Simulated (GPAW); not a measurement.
## Near-edge structure at the Li K edge of LiCuO2 (C2/m)

Aim: the near-edge shape at the Li K edge of LiCuO2 (C2/m), and what the core hole does to it.

Main program and level: GPAW 26.7.0; X-ray absorption from dipole matrix elements to empty bands, plane-wave PAW LDA+U.

This is a report of a sequence of runs, with most program output left out.

### 1. The structure

The structure is monoclinic, space group C2/m (No. 12). Conventional cell: a = 5.706 Å, b = 2.697 Å, c = 5.512 Å, α = 90.00°, β = 119.43°, γ = 90.00°. Cu has 4 O at 1.83 Å nearest. Nearest to O lie 2 Cu at 1.83 Å and 3 Li at 2.11 to 2.12 Å. Nearest to Li lie 6 O at 2.11 to 2.12 Å. Farther neighbours and most contacts between anions are not listed.

### 2. Ground state of the crystal

The ground state comes first: it tells whether the system has a gap, which decides how the excited electron is treated.

Contents of scf.py:

```python
import numpy as np
from ase import Atoms
from ase.parallel import parprint, paropen
from gpaw import GPAW, PW, FermiDirac, Mixer, MixerDif, setup_paths
from gpaw.test import gen
setup_paths.insert(0, '.')
gen('Li', name='nch1s', xcname='LDA', corehole=(1, 0, 0), write_xml=True)
from gpaw.mpi import world
world.barrier()

atoms = Atoms('Cu2O4Li2',
    cell=[[5.70581632, 0, 0],
     [0.14428532, 1.34857293, 4.80049511],
     [0.14428532, -1.34857293, 4.80049511]],
    scaled_positions=[[0, 0, 0],
     [0.5, 0.5, 0.5],
     [0.44920495, 0.1260721, 0.1260721],
     [0.94920495, 0.6260721, 0.6260721],
     [0.05079505, 0.3739279, 0.3739279],
     [0.55079505, 0.8739279, 0.8739279],
     [0.75, 0.25, 0.25],
     [0.25, 0.75, 0.75]],
    magmoms=[1.0, -1.0, 0.0, 0.0, 0.0, 0.0, 0.0, 0.0],
    pbc=True)
atoms.calc = calc = GPAW(legacy_gpaw=True, mode=PW(500), xc='LDA', setups={'Cu': ':d,5', 6: 'nch1s'},
    kpts={'size': (3, 7, 7), 'gamma': True}, occupations=FermiDirac(0.05),
    charge=0, mixer=MixerDif(0.05, 8, 50), maxiter=150,
    convergence={'density': 0.0001}, txt='scf.txt')
energy = atoms.get_potential_energy() + calc.get_reference_energy()
ef = calc.get_fermi_level()
out = dict(energy=energy, fermi=ef, forces=atoms.get_forces().tolist(), magmoms=atoms.get_magnetic_moments().tolist())
parprint(f'all-electron energy {energy:.4f} eV, Fermi level {ef:.4f} eV')
ev = np.array([[calc.get_eigenvalues(k, s) for k in range(len(calc.get_ibz_k_points()))] for s in range(calc.get_number_of_spins())])
out['homo'], out['lumo'], out['counts'] = ev[ev < ef].max(), ev[ev > ef].min(), sorted(set((ev < ef).sum((0, 2)).tolist()))
out['filled'] = (ev[:, 0] < ef).sum(1).tolist()
import json
with paropen('out.json', 'w') as f:
    json.dump(out, f)
```

On the command line:

```bash
> OMP_NUM_THREADS=1 mpirun -n 4 gpaw python scf.py
```

The job ended after 56 s (4 MPI ranks of Arm Neoverse V2, shared host; peak memory 0.33 GiB).

The mesh shows a gap of 0.74 eV, so the hole is first treated in a charged cell, without the excited electron.

### 3. Spectrum without a core hole, Li atom 7

Without a hole the spectrum is the empty density of states of the right symmetry on the absorber, weighted by matrix elements. It needs only the small cell and serves as the baseline. The data set with a hole of occupation 0 only carries the core orbital.

The absorber has 4 O at 2.11 Å and 2 O at 2.12 Å (distorted octahedral, site symmetry 2/m).

Contents of xas.py:

```python
import numpy as np
from ase import Atoms
from ase.parallel import parprint, paropen
from gpaw import GPAW, PW, FermiDirac, Mixer, MixerDif, setup_paths
from gpaw.test import gen
setup_paths.insert(0, '.')
gen('Li', name='nch1s', xcname='LDA', corehole=(1, 0, 0), write_xml=True)
from gpaw.mpi import world
world.barrier()

atoms = Atoms('Cu2O4Li2',
    cell=[[5.70581632, 0, 0],
     [0.14428532, 1.34857293, 4.80049511],
     [0.14428532, -1.34857293, 4.80049511]],
    scaled_positions=[[0, 0, 0],
     [0.5, 0.5, 0.5],
     [0.44920495, 0.1260721, 0.1260721],
     [0.94920495, 0.6260721, 0.6260721],
     [0.05079505, 0.3739279, 0.3739279],
     [0.55079505, 0.8739279, 0.8739279],
     [0.75, 0.25, 0.25],
     [0.25, 0.75, 0.75]],
    magmoms=[1.0, -1.0, 0.0, 0.0, 0.0, 0.0, 0.0, 0.0],
    pbc=True)
atoms.calc = calc = GPAW(legacy_gpaw=True, mode=PW(500), xc='LDA', setups={'Cu': ':d,5', 6: 'nch1s'},
    kpts={'size': (3, 7, 7), 'gamma': True}, occupations=FermiDirac(0.02),
    charge=0, mixer=MixerDif(0.05, 8, 50), maxiter=150,
    convergence={'density': 0.0001}, txt='scf.txt')
energy = atoms.get_potential_energy() + calc.get_reference_energy()
ef = calc.get_fermi_level()
out = dict(energy=energy, fermi=ef, forces=atoms.get_forces().tolist(), magmoms=atoms.get_magnetic_moments().tolist())
parprint(f'all-electron energy {energy:.4f} eV, Fermi level {ef:.4f} eV')
ev = np.array([[calc.get_eigenvalues(k, s) for k in range(len(calc.get_ibz_k_points()))] for s in range(calc.get_number_of_spins())])
out['homo'], out['lumo'], out['counts'] = ev[ev < ef].max(), ev[ev > ef].min(), sorted(set((ev < ef).sum((0, 2)).tolist()))
out['filled'] = (ev[:, 0] < ef).sum(1).tolist()

from ase.units import Ha
from gpaw.xas import dipole_matrix_elements
nb = int(calc.get_number_of_electrons() / 2) + 47
top, nb = nb, nb + 8 + nb // 12
nscf = calc.fixed_density(kpts={'size': (3, 6, 6), 'gamma': True}, nbands=nb,
    convergence={'bands': top, 'eigenstates': 1e-5}, maxiter=60, txt='nscf.txt')
cell = atoms.cell.array
ops = [cell.T @ U.T @ np.linalg.inv(cell.T) for U in nscf.wfs.kd.symmetry.op_scc]
filled = [24, 24]  # bands filled in the ground state, by spin
E = np.arange(-25, 34, 0.1)
fwhm = np.interp(E, [4, 25], [0.9, 3.5])
Y, X, zero, highest = 0, 0, 1e9, 1e9
for spin in range(nscf.get_number_of_spins()):
    wfs = nscf.wfs
    A = dipole_matrix_elements(wfs.setups[6])
    eps = np.zeros((wfs.kd.nibzkpts, nb))
    d = np.zeros((3, A.shape[1], wfs.kd.nibzkpts, nb), complex)
    for kpt in wfs.kpt_u:
        if kpt.s == spin and 6 in kpt.P_ani:
            eps[kpt.k] = kpt.eps_n * Ha
            d[:, :, kpt.k] = (kpt.weight * wfs.nspins / 2) ** 0.5 * np.inner(A, kpt.P_ani[6])
    world.sum(eps)
    world.sum(d)
    T = np.einsum('amkn,bmkn->abkn', d, d.conj()).real
    T = sum(np.einsum('ai,ijkn,bj->abkn', R, T, R) for R in ops) / len(ops)
    empty = np.ones_like(eps, bool) & (np.arange(nb) >= filled[spin])
    zero, highest = min(zero, eps[empty].min()), min(highest, eps[:, top - 1].min())
    lines = [(eps, T, empty)] if spin == 0 else lines + [(eps, T, empty)]
for eps, T, empty in lines:
    f = np.einsum('aakn->akn', T).reshape(3, -1)
    x = eps.ravel() - zero
    w = np.interp(x, E, fwhm) / 2.35482
    g = np.exp(-0.5 * ((E[:, None] - x) / w) ** 2) / (w * (2 * np.pi) ** 0.5)
    Y = Y + (f * empty.ravel()) @ g.T
    X = X + (f * ~empty.ravel()) @ g.T
out.update(E=E.round(2).tolist(), xas=Y.tolist(), xes=X.tolist(), zero=zero, valid=highest - zero, nk=len(eps), nb=nb)
for i in range(0, len(E), 10):
    parprint(f'{E[i]:7.2f}', *(f'{v:10.3e}' for v in Y[:, i]))
import json
with paropen('out.json', 'w') as f:
    json.dump(out, f)
```

On the command line:

```bash
> OMP_NUM_THREADS=1 mpirun -n 4 gpaw python xas.py
```

The job ended after 1.8 min (4 MPI ranks; peak memory 0.47 GiB; 7.3 min of CPU time).

The Li K spectrum, Li atom 7, no core hole (energy from the lowest empty level; intensity scaled to a mean of 1 over the first 20 eV; polarised curves are means over the symmetry-equivalent atoms):

```csv
E (eV),isotropic,ε ∥ x,ε ∥ y,ε ∥ z
-2.0,0.00,0.00,0.00,0.00
-1.0,0.00,0.00,0.00,0.00
0.0,0.06,0.07,0.07,0.04
1.0,0.13,0.10,0.17,0.12
2.0,0.00,0.00,0.01,0.00
3.0,0.00,0.00,0.00,0.00
4.0,0.00,0.00,0.00,0.00
5.0,0.04,0.03,0.02,0.07
6.0,0.19,0.14,0.20,0.24
7.0,0.25,0.14,0.37,0.26
8.0,0.23,0.10,0.26,0.34
9.0,0.64,0.31,1.07,0.55
10.0,1.18,0.55,2.40,0.61
11.0,1.33,0.66,2.00,1.35
12.0,1.71,1.40,1.05,2.67
13.0,2.27,2.74,0.83,3.26
14.0,2.61,4.10,1.06,2.68
15.0,2.48,4.08,1.37,1.99
16.0,1.93,2.48,1.86,1.44
17.0,1.74,1.32,2.78,1.13
18.0,1.57,0.91,2.88,0.93
19.0,1.14,0.72,1.80,0.89
20.0,0.82,0.60,0.93,0.94
21.0,0.69,0.53,0.62,0.92
22.0,0.64,0.53,0.54,0.84
23.0,0.63,0.58,0.53,0.77
24.0,0.61,0.64,0.50,0.70
25.0,0.60,0.68,0.44,0.66
26.0,0.57,0.69,0.40,0.63
27.0,0.53,0.62,0.39,0.58
28.0,0.49,0.52,0.42,0.55
29.0,0.48,0.42,0.46,0.55
30.0,0.48,0.37,0.51,0.57
31.0,0.49,0.36,0.54,0.56
32.0,0.47,0.38,0.54,0.49
```

Main maxima below 24 eV (height): 0.7 eV (0.16), 6.7 eV (0.28) and 14.3 eV (2.64). A K edge sees empty p states on the absorber.

The same matrix elements for filled bands give the Li K emission of Li atom 7 (ground-state approximation; energy from the lowest empty level, largest value 1):

```csv
E (eV),emission
-24.00,0.00
-23.25,0.00
-22.50,0.00
-21.75,0.00
-21.00,0.00
-20.25,0.00
-19.50,0.00
-18.75,0.05
-18.00,0.14
-17.25,0.26
-16.50,0.05
-15.75,0.00
-15.00,0.00
-14.25,0.00
-13.50,0.00
-12.75,0.00
-12.00,0.00
-11.25,0.00
-10.50,0.00
-9.75,0.00
-9.00,0.00
-8.25,0.01
-7.50,0.16
-6.75,0.28
-6.00,0.50
-5.25,0.51
-4.50,0.26
-3.75,0.55
-3.00,0.59
-2.25,0.80
-1.50,0.91
-0.75,0.24
0.00,0.01
0.75,0.00
1.50,0.00
2.25,0.00
3.00,0.00
```

Emission maxima: -17.2 eV (0.26), -5.6 eV (0.56) and -1.8 eV (1.00).

### 4. Supercell without a hole, the energy reference

The photon energy needs a difference of total energies, so the cell and mesh of the coming hole run are first run without a hole.

Contents of scf.py:

```python
import numpy as np
from ase import Atoms
from ase.parallel import parprint, paropen
from gpaw import GPAW, PW, FermiDirac, Mixer, MixerDif, setup_paths
from gpaw.test import gen
setup_paths.insert(0, '.')
gen('Li', name='nch1s', xcname='LDA', corehole=(1, 0, 0), write_xml=True)
from gpaw.mpi import world
world.barrier()

atoms = Atoms('Cu6O12Li6',
    cell=[[-0.14428532, -4.04571878, -4.80049511],
     [0.14428532, -4.04571878, 4.80049511],
     [-5.70581632, -2.69714585, 0]],
    scaled_positions=[[0, 0, 0],
     [0.33333333, 0.33333333, 0],
     [0.66666667, 0.66666667, 0],
     [0.66666667, 0.66666667, 0.5],
     [0, 0, 0.5],
     [0.33333333, 0.33333333, 0.5],
     [0.02366288, 0.27580708, 0.55079505],
     [0.35699622, 0.60914042, 0.55079505],
     [0.69032955, 0.94247375, 0.55079505],
     [0.69032955, 0.94247375, 0.05079505],
     [0.02366288, 0.27580708, 0.05079505],
     [0.35699622, 0.60914042, 0.05079505],
     [0.64300378, 0.39085958, 0.94920495],
     [0.97633712, 0.72419292, 0.94920495],
     [0.30967045, 0.05752625, 0.94920495],
     [0.30967045, 0.05752625, 0.44920495],
     [0.64300378, 0.39085958, 0.44920495],
     [0.97633712, 0.72419292, 0.44920495],
     [0, 0.5, 0.25],
     [0.33333333, 0.83333333, 0.25],
     [0.66666667, 0.16666667, 0.25],
     [0.33333333, 0.83333333, 0.75],
     [0.66666667, 0.16666667, 0.75],
     [0, 0.5, 0.75]],
    magmoms=[1.0, 1.0, 1.0, -1.0, -1.0, -1.0, 0.0, 0.0, 0.0, 0.0, 0.0, 0.0, 0.0, 0.0, 0.0, 0.0, 0.0, 0.0, 0.0, 0.0, 0.0, 0.0, 0.0, 0.0],
    pbc=True)
atoms.calc = calc = GPAW(legacy_gpaw=True, mode=PW(500), xc='LDA', setups={'Cu': ':d,5', 18: 'nch1s'},
    kpts={'size': (2, 2, 2), 'gamma': True}, occupations=FermiDirac(0.02),
    charge=0, mixer=MixerDif(0.05, 8, 50), maxiter=150,
    convergence={'density': 0.0001}, txt='scf.txt')
energy = atoms.get_potential_energy() + calc.get_reference_energy()
ef = calc.get_fermi_level()
out = dict(energy=energy, fermi=ef, forces=atoms.get_forces().tolist(), magmoms=atoms.get_magnetic_moments().tolist())
parprint(f'all-electron energy {energy:.4f} eV, Fermi level {ef:.4f} eV')
ev = np.array([[calc.get_eigenvalues(k, s) for k in range(len(calc.get_ibz_k_points()))] for s in range(calc.get_number_of_spins())])
out['homo'], out['lumo'], out['counts'] = ev[ev < ef].max(), ev[ev > ef].min(), sorted(set((ev < ef).sum((0, 2)).tolist()))
out['filled'] = (ev[:, 0] < ef).sum(1).tolist()
import json
with paropen('out.json', 'w') as f:
    json.dump(out, f)
```

On the command line:

```bash
> OMP_NUM_THREADS=1 mpirun -n 4 gpaw python scf.py
```

Elapsed: 85 s, on 4 MPI ranks; peak memory 0.55 GiB.

Reference energy: -295369.519 eV with the cores included.

### 5. Spectrum with FCH, Li atom 7

The holes are 6.3 Å apart. In GPAW the data set carries the hole's charge, so charge=0 means a charged cell and charge=-1 a neutral one. The excited electron is left out and a uniform background balances the charge. After the field has converged, empty bands are computed with the density fixed and the dipole matrix elements are summed.

Contents of xas.py:

```python
import numpy as np
from ase import Atoms
from ase.parallel import parprint, paropen
from gpaw import GPAW, PW, FermiDirac, Mixer, MixerDif, setup_paths
from gpaw.test import gen
setup_paths.insert(0, '.')
gen('Li', name='fch1s', xcname='LDA', corehole=(1, 0, 1), write_xml=True)
from gpaw.mpi import world
world.barrier()

atoms = Atoms('Cu6O12Li6',
    cell=[[-0.14428532, -4.04571878, -4.80049511],
     [0.14428532, -4.04571878, 4.80049511],
     [-5.70581632, -2.69714585, 0]],
    scaled_positions=[[0, 0, 0],
     [0.33333333, 0.33333333, 0],
     [0.66666667, 0.66666667, 0],
     [0.66666667, 0.66666667, 0.5],
     [0, 0, 0.5],
     [0.33333333, 0.33333333, 0.5],
     [0.02366288, 0.27580708, 0.55079505],
     [0.35699622, 0.60914042, 0.55079505],
     [0.69032955, 0.94247375, 0.55079505],
     [0.69032955, 0.94247375, 0.05079505],
     [0.02366288, 0.27580708, 0.05079505],
     [0.35699622, 0.60914042, 0.05079505],
     [0.64300378, 0.39085958, 0.94920495],
     [0.97633712, 0.72419292, 0.94920495],
     [0.30967045, 0.05752625, 0.94920495],
     [0.30967045, 0.05752625, 0.44920495],
     [0.64300378, 0.39085958, 0.44920495],
     [0.97633712, 0.72419292, 0.44920495],
     [0, 0.5, 0.25],
     [0.33333333, 0.83333333, 0.25],
     [0.66666667, 0.16666667, 0.25],
     [0.33333333, 0.83333333, 0.75],
     [0.66666667, 0.16666667, 0.75],
     [0, 0.5, 0.75]],
    magmoms=[1.0, 1.0, 1.0, -1.0, -1.0, -1.0, 0.0, 0.0, 0.0, 0.0, 0.0, 0.0, 0.0, 0.0, 0.0, 0.0, 0.0, 0.0, 0.0, 0.0, 0.0, 0.0, 0.0, 0.0],
    pbc=True)
atoms.calc = calc = GPAW(legacy_gpaw=True, mode=PW(500), xc='LDA', setups={'Cu': ':d,5', 18: 'fch1s'},
    kpts={'size': (2, 2, 2), 'gamma': True}, occupations=FermiDirac(0.02),
    charge=0, mixer=MixerDif(0.05, 8, 50), maxiter=150,
    convergence={'density': 0.0001}, txt='scf.txt')
energy = atoms.get_potential_energy() + calc.get_reference_energy()
ef = calc.get_fermi_level()
out = dict(energy=energy, fermi=ef, forces=atoms.get_forces().tolist(), magmoms=atoms.get_magnetic_moments().tolist())
parprint(f'all-electron energy {energy:.4f} eV, Fermi level {ef:.4f} eV')
ev = np.array([[calc.get_eigenvalues(k, s) for k in range(len(calc.get_ibz_k_points()))] for s in range(calc.get_number_of_spins())])
out['homo'], out['lumo'], out['counts'] = ev[ev < ef].max(), ev[ev > ef].min(), sorted(set((ev < ef).sum((0, 2)).tolist()))
out['filled'] = (ev[:, 0] < ef).sum(1).tolist()

from ase.units import Ha
from gpaw.xas import dipole_matrix_elements
nb = int(calc.get_number_of_electrons() / 2) + 135
top, nb = nb, nb + 8 + nb // 12
nscf = calc.fixed_density(kpts={'size': (3, 3, 3), 'gamma': True}, nbands=nb,
    convergence={'bands': top, 'eigenstates': 1e-5}, maxiter=60, txt='nscf.txt')
cell = atoms.cell.array
ops = [cell.T @ U.T @ np.linalg.inv(cell.T) for U in nscf.wfs.kd.symmetry.op_scc]
filled = [72, 72]  # bands filled in the ground state, by spin
E = np.arange(-6, 34, 0.1)
fwhm = np.interp(E, [4, 25], [0.9, 3.5])
Y, X, zero, highest = 0, 0, 1e9, 1e9
for spin in range(nscf.get_number_of_spins()):
    wfs = nscf.wfs
    A = dipole_matrix_elements(wfs.setups[18])
    eps = np.zeros((wfs.kd.nibzkpts, nb))
    d = np.zeros((3, A.shape[1], wfs.kd.nibzkpts, nb), complex)
    for kpt in wfs.kpt_u:
        if kpt.s == spin and 18 in kpt.P_ani:
            eps[kpt.k] = kpt.eps_n * Ha
            d[:, :, kpt.k] = (kpt.weight * wfs.nspins / 2) ** 0.5 * np.inner(A, kpt.P_ani[18])
    world.sum(eps)
    world.sum(d)
    T = np.einsum('amkn,bmkn->abkn', d, d.conj()).real
    T = sum(np.einsum('ai,ijkn,bj->abkn', R, T, R) for R in ops) / len(ops)
    empty = np.ones_like(eps, bool) & (np.arange(nb) >= filled[spin])
    zero, highest = min(zero, eps[empty].min()), min(highest, eps[:, top - 1].min())
    lines = [(eps, T, empty)] if spin == 0 else lines + [(eps, T, empty)]
for eps, T, empty in lines:
    f = np.einsum('aakn->akn', T).reshape(3, -1)
    x = eps.ravel() - zero
    w = np.interp(x, E, fwhm) / 2.35482
    g = np.exp(-0.5 * ((E[:, None] - x) / w) ** 2) / (w * (2 * np.pi) ** 0.5)
    Y = Y + (f * empty.ravel()) @ g.T
    X = X + (f * ~empty.ravel()) @ g.T
out.update(E=E.round(2).tolist(), xas=Y.tolist(), xes=X.tolist(), zero=zero, valid=highest - zero, nk=len(eps), nb=nb)
for i in range(0, len(E), 10):
    parprint(f'{E[i]:7.2f}', *(f'{v:10.3e}' for v in Y[:, i]))
import json
with paropen('out.json', 'w') as f:
    json.dump(out, f)
```

On the command line:

```bash
> OMP_NUM_THREADS=1 mpirun -n 4 gpaw python xas.py
```

Run time: 6.3 min. Hardware: 4 MPI ranks; peak memory 0.83 GiB.

The Li K spectrum, Li atom 7, full core hole (charged cell) (energy from the lowest empty level; intensity scaled to a mean of 1 over the first 20 eV; polarised curves are means over the symmetry-equivalent atoms):

```csv
E (eV),isotropic,ε ∥ x,ε ∥ y,ε ∥ z
-2.0,0.00,0.00,0.00,0.00
-1.5,0.00,0.00,0.00,0.00
-1.0,0.00,0.00,0.00,0.00
-0.5,0.01,0.02,0.01,0.01
0.0,0.09,0.11,0.09,0.07
0.5,0.20,0.18,0.26,0.15
1.0,0.18,0.12,0.27,0.14
1.5,0.06,0.03,0.09,0.05
2.0,0.01,0.00,0.01,0.00
2.5,0.00,0.00,0.00,0.00
3.0,0.00,0.00,0.00,0.00
3.5,0.00,0.00,0.00,0.00
4.0,0.01,0.00,0.00,0.01
4.5,0.07,0.03,0.03,0.13
5.0,0.29,0.13,0.24,0.50
5.5,0.85,0.37,1.03,1.15
6.0,1.66,0.70,2.51,1.78
6.5,2.03,0.87,3.34,1.87
7.0,1.88,0.94,2.95,1.76
7.5,2.25,1.55,2.92,2.28
8.0,3.29,2.98,3.60,3.28
8.5,3.88,4.45,3.47,3.73
9.0,3.40,4.72,2.22,3.26
9.5,2.53,3.88,1.08,2.63
10.0,2.05,3.11,0.61,2.44
10.5,1.90,2.86,0.51,2.35
11.0,1.68,2.63,0.49,1.93
11.5,1.32,2.10,0.53,1.33
12.0,0.99,1.45,0.66,0.86
12.5,0.83,0.98,0.89,0.61
13.0,0.80,0.73,1.15,0.52
13.5,0.81,0.61,1.34,0.48
14.0,0.80,0.53,1.41,0.46
14.5,0.76,0.45,1.40,0.43
15.0,0.72,0.36,1.38,0.41
15.5,0.70,0.29,1.37,0.43
16.0,0.68,0.26,1.31,0.47
16.5,0.63,0.26,1.14,0.49
17.0,0.55,0.27,0.89,0.48
17.5,0.45,0.27,0.63,0.46
18.0,0.38,0.27,0.43,0.45
18.5,0.34,0.26,0.30,0.46
19.0,0.32,0.25,0.24,0.48
19.5,0.33,0.25,0.21,0.51
20.0,0.33,0.27,0.21,0.53
20.5,0.35,0.30,0.22,0.53
21.0,0.36,0.33,0.23,0.53
21.5,0.38,0.37,0.24,0.52
22.0,0.39,0.40,0.26,0.51
22.5,0.39,0.42,0.28,0.48
23.0,0.39,0.43,0.29,0.46
23.5,0.40,0.45,0.30,0.44
24.0,0.40,0.47,0.30,0.43
24.5,0.40,0.48,0.30,0.43
25.0,0.41,0.49,0.30,0.44
25.5,0.41,0.48,0.30,0.44
26.0,0.40,0.46,0.31,0.44
26.5,0.40,0.43,0.33,0.43
27.0,0.40,0.40,0.36,0.42
27.5,0.40,0.37,0.40,0.42
28.0,0.40,0.34,0.44,0.43
28.5,0.41,0.32,0.48,0.44
29.0,0.42,0.31,0.52,0.44
29.5,0.43,0.31,0.55,0.44
30.0,0.44,0.32,0.56,0.43
30.5,0.44,0.34,0.56,0.42
31.0,0.44,0.37,0.55,0.39
31.5,0.43,0.39,0.53,0.37
32.0,0.43,0.42,0.51,0.35
```

Main maxima below 24 eV (height): 0.7 eV (0.21), 6.5 eV (2.03) and 8.5 eV (3.88). 

The hole costs E(hole) − E(ground) = 47.83 eV, and the lowest empty level of the hole cell on the spectrum's mesh lies at 3.92 eV, which puts the zero at 51.76 eV.

(Part 1 of 2 ends here.)

[Logs are printed without paths, hosts, clocks, repeated set-up lines and the standing remarks that a program may print on its own settings, such as how far it seeks lower states.]

[Hosts, paths, dates, database ids (printed as entryN), source tags and the programs' standing remarks are cut or masked in the printed files.]

[Lists of maxima count a maximum above −3 eV only where it reaches 4 % of the highest in the window and stands out from its surroundings by 2 % of it (1.5 % where it reaches 55 %); shoulders and weaker maxima are passed over, and of the rest the first, up to two pre-edge ones and the few strongest are named.]
